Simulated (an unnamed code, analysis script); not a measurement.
## Magnetovolume effects in VAgTe4: cost of one run

unnamed code; unnamed-code DFT, collinear, cell scaled evenly; LDA+U, PAW set soft_1; PAW set soft_1. The cell holds 6 atoms.

input.yaml reads:

```yaml
crystal:
  lattice:
    - [5.31273287, 0.0, 0.0]
    - [0.0, 3.8289144, 0.0]
    - [-0.13725271, 0.0, 7.17315501]
  atoms:
    - { symbol: V, position: [0.0, 0.5, 0.5], spin: 2.0 }
    - { symbol: Te, position: [0.78514469, 0.5, 0.16999537] }
    - { symbol: Te, position: [0.70268527, 0.0, 0.61605974] }
    - { symbol: Te, position: [0.21485531, 0.5, 0.83000463] }
    - { symbol: Te, position: [0.29731473, 0.0, 0.38394026] }
    - { symbol: Ag, position: [0.0, 0.0, 0.0] }
magnetization:
  spin_polarized: true
kpoints:
  mp_grid: { grid: [7, 9, 5] }
hamiltonian:
  xc: lda
  hubbard:
    projectors: ortho-atomic
    sites: [{ species: V, l: d, u_eff: 3.2 }]
  pseudopotentials: { kind: paw, paw: { folder: soft_1 }, xc_functional: pbe }
scf:
  occupations: { method: fermi_dirac, width: 0.02 }
  max_iter: 120
  convergence: { dr2_threshold: 1.0e-08 }
basis:
  ecutwfc: 420.0
output:
  stress: true
```

On the command line:

```bash
> dft run input.yaml --threads 1 --pin off --max-ram 2560MiB --backend cpu --events-out ev --progress --plain --runs-dir out
```

For reference, a run of the same kind (6 atoms, 90 k-points, 59 bands, 4,159 plane waves and two spins; 21 SCF cycles) took 5 min and 1.9 GiB on the same hardware.

Q: Estimate wall time and peak memory on 1 thread of AMD EPYC 7R32 (Zen 2), shared host.

A cutoff of 420 eV is a sphere of radius 10.5 Å⁻¹, so a cell of 146 Å³ holds about V·G³/6π² = 2,852 plane waves. Symmetry cuts the 7×9×5 mesh from 315 to 90 points. The run has 90 k-points, 59 bands, 2,859 plane waves and two spins. Taking the work of a cycle as k-points × spins × bands × plane waves, that is 0.69 times the reference, or 3.4 min at the reference's 21 cycles. The run needed 19 SCF cycles, which makes it about 3.1 min. One copy of the wavefunctions takes 0.45 GiB at 16 bytes a coefficient, against 0.66 GiB in the reference; grids, projectors and work arrays come on top. Measured: about 2.6 min, with a peak of 1.5 GiB. The estimate holds within 25 %.

[Logs and program files are shortened in this print: banners, set-up blocks, solver, clock and traceback lines can be left out without a mark of their own.]

[Logs are printed without paths, hosts, clocks, repeated set-up lines and the standing remarks that a program may print on its own settings, such as how far it seeks lower states.]

[Hosts, paths, dates, database ids (printed as entryN), source tags and the programs' standing remarks are cut or masked in the printed files.]

[Where the input sets lower_state_search to off, the program did not look for lower states, so one may exist.]
